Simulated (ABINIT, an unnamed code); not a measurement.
An input for ABINIT 10.8.3.22 (patched build) (K2LiAlH6 (Fm-3m)):

```
acell 3*1.0 Angstrom
rprim 
  -0.000000000000 3.880349530400 3.880349530400
  3.880349530400 0.000000000000 3.880349530400
  3.880349530400 3.880349530400 0.000000000000
ntypat 4
znucl 19 3 13 1
natom 10
typat 1 1 2 3 4 4 4 4 4 4
xred 
  0.750000000000 0.750000000000 0.750000000000
  0.250000000000 0.250000000000 0.250000000000
  0.500000000000 0.500000000000 0.500000000000
  0.000000000000 -0.000000000000 -0.000000000000
  0.772107360000 0.227892640000 0.227892640000
  0.772107360000 0.227892640000 0.772107360000
  0.227892640000 0.772107360000 0.772107360000
  0.227892640000 0.772107360000 0.227892640000
  0.227892640000 0.227892640000 0.772107360000
  0.772107360000 0.772107360000 0.227892640000
pp_dirpath "pseudos"
pseudos "K.upf, Li.upf, Al.upf, H.upf"
ecut 33
ngkpt 4 4 4
nshiftk 1
shiftk 0.11 0.21 0.31
kptopt 3
chksymbreak 0
iscf -2
irdden 1
istwfk *1
nband 37
nbdbuf 4
tolwfr 1e-09
nstep 60
prtvol 0
indata_prefix "in"
outdata_prefix "out"
tmpdata_prefix "tmp"
```

```sh
abinit run.abi > log
```

Q: How long will it take on 1 MPI rank of Arm Neoverse V1, shared host, and how much memory?

It took 7.9 min; on shared hardware allow 4 min to 16 min. Peak host memory was 0.33 GiB.

[Paths, hosts, dates, memory and timing lines, banners, echoed tables and standing remarks are left out of the program output.]

[Logs are printed without paths, hosts, clocks, repeated set-up lines and the standing remarks that a program may print on its own settings, such as how far it seeks lower states.]

[Runs of the session that timed out or met a known fault of the program may be left out.]

[Hosts, paths, dates, database ids (printed as entryN), source tags and the programs' standing remarks are cut or masked in the printed files.]

[G0W0 gaps are taken among the corrected bands and points alone; a level outside them can change the order at an edge.]

[Where the unnamed code stands beside ABINIT at settings called matched, ABINIT's density can come from a denser mesh and the files from another edition; pairs whose starting gaps differed by over 0.03 eV were left out, so agreement reads better than it is.]
